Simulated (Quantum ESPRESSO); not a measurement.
# MgO (Periclase): what a setting does to the phonons

Aim: how the phonons of MgO (Periclase) move with one setting, and at what cost.

Program: Quantum ESPRESSO 7.5. Level of theory: DFT LDA, scalar-relativistic, plane waves, PseudoDojo norm-conserving pseudopotentials. Results are calculated unless marked as measured.

The database entry behind the starting cell differs from later determinations by our own check (about 0.1 % long), so it need not match the best structure at ambient conditions.

### Step 1. Set-up

It takes space group Fm-3m (No. 225, cubic). The conventional cell has a = 4.217 Å, b = 4.217 Å, c = 4.217 Å, α = 90.00°, β = 90.00°, γ = 90.00°. Nearest to Mg lie 6 O at 2.11 Å. Nearest to O lie 6 Mg at 2.11 Å. Farther neighbours and most contacts between anions are not listed.

Coordinates:

```cif
data_structure
_symmetry_space_group_name_H-M 'Fm-3m'
_symmetry_Int_Tables_number 225
_cell_length_a 4.2170
_cell_length_b 4.2170
_cell_length_c 4.2170
_cell_angle_alpha 90.000
_cell_angle_beta 90.000
_cell_angle_gamma 90.000
_cell_volume 74.99
loop_
_atom_site_label
_atom_site_type_symbol
_atom_site_symmetry_multiplicity
_atom_site_Wyckoff_symbol
_atom_site_fract_x
_atom_site_fract_y
_atom_site_fract_z
_atom_site_occupancy
Mg1 Mg 4 a 0.00000 0.00000 0.00000 1
O1 O 4 b 0.00000 0.50000 0.00000 1
```

### Step 2. A probe with smearing

Before anything dear is run, a loose run with smearing shows whether this is a metal and how far the cell is from rest.

Contents of probe.in:

```
 &control
    calculation='scf',
    prefix='x',
    outdir='./tmp',
    pseudo_dir='./pseudo',
    tprnfor=.true.,
    tstress=.true.,
    verbosity='high',
 /
 &system
    ibrav=2,
    celldm(1)=7.96897507,
    nat=2,
    ntyp=2,
    ecutwfc=84.0,
    occupations='smearing',
    smearing='gaussian',
    degauss=0.01,
 /
 &electrons
    conv_thr=1.0d-07,
    mixing_beta=0.7,
    electron_maxstep=100,
 /
ATOMIC_SPECIES
 Mg     24.3050  Mg.upf
 O      15.9990  O.upf
ATOMIC_POSITIONS crystal
 Mg     0.000000000   0.000000000   0.000000000
 O      0.500000000   0.500000000   0.500000000
K_POINTS automatic
 8 8 8 0 0 0
```

Launch:

```sh
$ OMP_NUM_THREADS=1 mpirun -n 4 pw.x -nk 4 -in probe.in > probe.out
```

The log of the run:

```text
[banners, grids, parts of the stress and lines that vanish by symmetry left out]
Program PWSCF v.7.5
     bravais-lattice index     =            2
     lattice parameter (alat)  =       7.9690  a.u.
[...]
kinetic-energy cutoff     =      84.0000  Ry
     charge density cutoff     =     336.0000  Ry
     scf convergence threshold =      1.0E-07
[...]
Exchange-correlation= SLA  PW   NOGX NOGC
                           (   1   4   0   0   0   0   0)
[...]
48 Sym. Ops., with inversion, found
[...]
(     0          1          0      )
                  (     0          0          1      )
[...]
(  0.0000000  1.0000000  0.0000000 )
                  (  0.0000000  0.0000000  1.0000000 )
[...]
(     1          0         -1      )
                  (     0          0         -1      )
[...]
(  0.0000000 -1.0000000  0.0000000 )
[...]
(     0          1         -1      )
                  (     0          1          0      )
[...]
( -1.0000000  0.0000000  0.0000000 )
                  (  0.0000000  1.0000000  0.0000000 )
[...]
number of k points=    29  Gaussian smearing, width (Ry)=  0.0100
[...]
End of self-consistent calculation
[...]
the Fermi energy is    10.1914 ev
!    total energy              =    -151.83405386 Ry
[...]
convergence has been achieved in   7 iterations
[...]
atom    1 type  1   force =    -0.00000000   -0.00000000   -0.00000000
     atom    2 type  2   force =    -0.00000000   -0.00000000    0.00000000
[...]
Total force =     0.000000     Total SCF correction =     0.000000
[...]
total   stress  (Ry/bohr**3)                   (kbar)     P=      -65.28
[...]
XML data file, charge density, pseudopotentials, collected wavefunctions

   JOB DONE.
```

It took 2.9 s on 4 MPI ranks of Arm Neoverse V1, shared host; 11 s of CPU time.

This step gave:

```yaml
volume_per_atom: 9.374 Å³
pressure: -6.528 GPa
gap_on_the_k_mesh: 4.655 eV
```

A gap of 4.7 eV opens on this mesh, so the crystal is taken as an insulator; the start stands at -6.5 GPa.

### Step 3. Relaxing the cell and atoms

The relaxation runs at a cutoff a fifth above that of the response, since stress converges more slowly with the basis than frequencies do. Forces and stress are brought to rest with tight thresholds.

Contents of relax.in:

```
 &control
    calculation='vc-relax',
    prefix='x',
    outdir='./tmp',
    pseudo_dir='./pseudo',
    tprnfor=.true.,
    tstress=.true.,
    forc_conv_thr=2.0d-05,
    etot_conv_thr=1.0d-07,
    nstep=40,
 /
 &system
    ibrav=2,
    celldm(1)=7.96897507,
    nat=2,
    ntyp=2,
    ecutwfc=101,
    occupations='fixed',
    nbnd=10,
 /
 &electrons
    conv_thr=1.0d-11,
    mixing_beta=0.7,
    electron_maxstep=100,
 /
 &ions
 /
 &cell
    press_conv_thr=0.2,
 /
ATOMIC_SPECIES
 Mg     24.3050  Mg.upf
 O      15.9990  O.upf
ATOMIC_POSITIONS crystal
 Mg     0.000000000   0.000000000   0.000000000
 O      0.500000000   0.500000000   0.500000000
K_POINTS automatic
 10 10 10 0 0 0
```

Launch:

```sh
$ OMP_NUM_THREADS=1 mpirun -n 4 pw.x -nk 4 -in relax.in > relax.out
```

The log of the run:

```text
[banners, grids, parts of the stress and lines that vanish by symmetry left out]
[banner, memory and clock lines left out]
Program PWSCF v.7.5

[...]
kinetic-energy cutoff     =     101.0000  Ry
     charge density cutoff     =     404.0000  Ry
     scf convergence threshold =      1.0E-11
[...]
energy convergence thresh.=      1.0E-07
     force convergence thresh. =      2.0E-05
     press convergence thresh. =      2.0E-01
     Exchange-correlation= SLA  PW   NOGX NOGC
                           (   1   4   0   0   0   0   0)
[...]
48 Sym. Ops., with inversion, found
[...]
number of k points=    47
[...]
End of self-consistent calculation
[...]
highest occupied, lowest unoccupied level (ev):     7.6475   12.3031
!    total energy              =    -151.83410224 Ry
[...]
convergence has been achieved in  12 iterations
[...]
atom    1 type  1   force =     0.00000000    0.00000000    0.00000000
     atom    2 type  2   force =     0.00000000    0.00000000    0.00000000
     Total force =     0.000000     Total SCF correction =     0.000000
[...]
total   stress  (Ry/bohr**3)                   (kbar)     P=      -64.33
[...]
number of bfgs steps    =   0
[...]
CELL_PARAMETERS (alat=  7.96897507)
[...]
ATOMIC_POSITIONS (crystal)
Mg               0.0000000000        0.0000000000        0.0000000000
O                0.5000000000        0.5000000000        0.5000000000
[...]
New effective cutoffs (rho, wfc):  411.79  103.23
[...]
End of self-consistent calculation
[...]
highest occupied, lowest unoccupied level (ev):     8.0588   13.0427
!    total energy              =    -151.83520044 Ry
[...]
convergence has been achieved in   7 iterations
[...]
atom    1 type  1   force =     0.00000000    0.00000000   -0.00000000
     atom    2 type  2   force =    -0.00000000   -0.00000000    0.00000000
     Total force =     0.000000     Total SCF correction =     0.000000
[...]
total   stress  (Ry/bohr**3)                   (kbar)     P=      -12.91
[...]
number of bfgs steps    =   1
[...]
CELL_PARAMETERS (alat=  7.96897507)
[...]
ATOMIC_POSITIONS (crystal)
Mg              -0.0000000000       -0.0000000000        0.0000000000
O                0.5000000000        0.5000000000        0.5000000000
[...]
New effective cutoffs (rho, wfc):  414.03  103.79
[...]
End of self-consistent calculation
[...]
highest occupied, lowest unoccupied level (ev):     8.1622   13.2291
!    total energy              =    -151.83524128 Ry
[...]
convergence has been achieved in   7 iterations
[...]
atom    1 type  1   force =    -0.00000000   -0.00000000   -0.00000000
     atom    2 type  2   force =    -0.00000000    0.00000000   -0.00000000
     Total force =     0.000000     Total SCF correction =     0.000000
[...]
total   stress  (Ry/bohr**3)                   (kbar)     P=        0.86
[...]
number of bfgs steps    =   2
[...]
CELL_PARAMETERS (alat=  7.96897507)
[...]
ATOMIC_POSITIONS (crystal)
[...]
New effective cutoffs (rho, wfc):  413.89  103.75
[...]
End of self-consistent calculation
[...]
highest occupied, lowest unoccupied level (ev):     8.1557   13.2174
!    total energy              =    -151.83524146 Ry
[...]
convergence has been achieved in   5 iterations
[...]
atom    1 type  1   force =    -0.00000000   -0.00000000    0.00000000
     atom    2 type  2   force =     0.00000000    0.00000000    0.00000000
     Total force =     0.000000     Total SCF correction =     0.000000
[...]
total   stress  (Ry/bohr**3)                   (kbar)     P=       -0.01
[...]
number of bfgs steps    =   3
[...]
small trust_radius: resetting bfgs history
[...]
CELL_PARAMETERS (alat=  7.96897507)
[...]
ATOMIC_POSITIONS (crystal)
[...]
New effective cutoffs (rho, wfc):  413.89  103.75
[...]
End of self-consistent calculation
[...]
highest occupied, lowest unoccupied level (ev):     8.1558   13.2175
!    total energy              =    -151.83524146 Ry
[...]
convergence has been achieved in   1 iterations
[...]
atom    1 type  1   force =     0.00000000   -0.00000000    0.00000000
     atom    2 type  2   force =    -0.00000000   -0.00000000    0.00000000
     Total force =     0.000000     Total SCF correction =     0.000000
[...]
total   stress  (Ry/bohr**3)                   (kbar)     P=        0.00
[...]
bfgs converged in   5 scf cycles and   4 bfgs steps
[...]
End of BFGS Geometry Optimization
     Final enthalpy           =    -151.8352414572 Ry
     File ./tmp/x.bfgs deleted, as requested
[...]
CELL_PARAMETERS (alat=  7.96897507)
[...]
ATOMIC_POSITIONS (crystal)
Mg              -0.0000000000       -0.0000000000        0.0000000000
O                0.5000000000        0.5000000000        0.5000000000
[...]
Final scf calculation at the relaxed structure.
[...]
kinetic-energy cutoff     =     101.0000  Ry
     charge density cutoff     =     404.0000  Ry
     scf convergence threshold =      1.0E-13
[...]
press convergence thresh. =      2.0E-01
     Exchange-correlation= SLA  PW   NOGX NOGC
                           (   1   4   0   0   0   0   0)
[...]
48 Sym. Ops., with inversion, found
[...]
number of k points=    47
[...]
End of self-consistent calculation
[...]
highest occupied, lowest unoccupied level (ev):     8.1558   13.2175
!    total energy              =    -151.83523855 Ry
[...]
convergence has been achieved in  12 iterations
[...]
atom    1 type  1   force =    -0.00000000   -0.00000000   -0.00000000
     atom    2 type  2   force =     0.00000000   -0.00000000    0.00000000
     Total force =     0.000000     Total SCF correction =     0.000000
[...]
total   stress  (Ry/bohr**3)                   (kbar)     P=       -0.04
[...]
XML data file, charge density, pseudopotentials, collected wavefunctions
```

Run time: 23 s. Hardware: 4 MPI ranks.

The steps of the relaxation:

| step | energy less that of the first step (eV) | largest force (eV/Å) | pressure (GPa) | volume (Å³) |
| --- | --- | --- | --- | --- |
| 1 | 0.0000 | 0.0000 | -6.43 | 18.75 |
| 2 | -0.0149 | 0.0000 | -1.29 | 18.14 |
| 3 | -0.0155 | 0.0000 | 0.09 | 17.99 |
| 4 | -0.0155 | 0.0000 | 0.00 | 18.00 |
| 5 | -0.0155 | 0.0000 | 0.00 | 18.00 |
| 6 | -0.0155 | 0.0000 | 0.00 | 18.00 |

| conventional cell, symmetrised | before | after | change |
| --- | --- | --- | --- |
| a (Å) | 4.217 | 4.160 | -1.3 % |
| b (Å) | 4.217 | 4.160 | -1.3 % |
| c (Å) | 4.217 | 4.160 | -1.3 % |
| volume (Å³/atom) | 9.37 | 9.00 | -4.0 % |

Final coordinates:

```xyz
2
Lattice="-2.0802 0.0000 2.0802 0.0000 2.0802 2.0802 -2.0802 2.0802 0.0000" Properties=species:S:1:pos:R:3 pbc="T T T"
Mg    0.0000    0.0000    0.0000
O    -2.0802    2.0802    2.0802
```

The last row of the table of steps is pw.x's closing run on a basis chosen anew for the final cell, so its energy can jump.

This step gave:

```yaml
volume_per_atom: 9.001 Å³
pressure: -0.004 GPa
gap_on_the_k_mesh: 5.062 eV
```

The volume changes by -4.0 % from the cell with which this run began.

### Step 4. Ground state

The response is built on this ground state, so it is converged far tighter than an energy would need. With a gap, occupations are fixed, which also allows the response to an electric field.

Contents of scf.in:

```
 &control
    calculation='scf',
    prefix='x',
    outdir='./tmp',
    pseudo_dir='./pseudo',
    tprnfor=.true.,
    tstress=.true.,
 /
 &system
    ibrav=2,
    celldm(1)=7.86187509,
    nat=2,
    ntyp=2,
    ecutwfc=84.0,
    occupations='fixed',
    nbnd=10,
 /
 &electrons
    conv_thr=1.0d-12,
    mixing_beta=0.7,
    electron_maxstep=100,
 /
ATOMIC_SPECIES
 Mg     24.3050  Mg.upf
 O      15.9990  O.upf
ATOMIC_POSITIONS crystal
 Mg     0.000000000   0.000000000   0.000000000
 O      0.500000000   0.500000000   0.500000000
K_POINTS automatic
 12 12 12 0 0 0
```

Launch:

```sh
$ OMP_NUM_THREADS=1 mpirun -n 4 pw.x -nk 4 -in scf.in > scf.out
```

The log of the run:

```text
[banners, grids, parts of the stress and lines that vanish by symmetry left out]
[banner, memory and clock lines left out]
Program PWSCF v.7.5

[...]
kinetic-energy cutoff     =      84.0000  Ry
     charge density cutoff     =     336.0000  Ry
     scf convergence threshold =      1.0E-12
[...]
Exchange-correlation= SLA  PW   NOGX NOGC
                           (   1   4   0   0   0   0   0)
[...]
48 Sym. Ops., with inversion, found
[...]
number of k points=    72
[...]
End of self-consistent calculation
[...]
highest occupied, lowest unoccupied level (ev):     8.1559   13.2176
!    total energy              =    -151.83519223 Ry
[...]
convergence has been achieved in  12 iterations
[...]
atom    1 type  1   force =     0.00000000    0.00000000    0.00000000
     atom    2 type  2   force =     0.00000000    0.00000000    0.00000000
     Total force =     0.000000     Total SCF correction =     0.000000
[...]
total   stress  (Ry/bohr**3)                   (kbar)     P=       -0.64
[...]
XML data file, charge density, pseudopotentials, collected wavefunctions
```

The job ended after 7.4 s (4 MPI ranks).

Read from the output:

- pressure: -0.064 GPa

The cell stands at -0.064 GPa, close enough for phonons.

[end of part 1 of 3]

[Host names and launcher messages were left out of these logs when they were recorded.]

[Logs are printed without paths, hosts, clocks, repeated set-up lines and the standing remarks that a program may print on its own settings, such as how far it seeks lower states.]

[Hosts, paths, dates, database ids (printed as entryN), source tags and the programs' standing remarks are cut or masked in the printed files.]
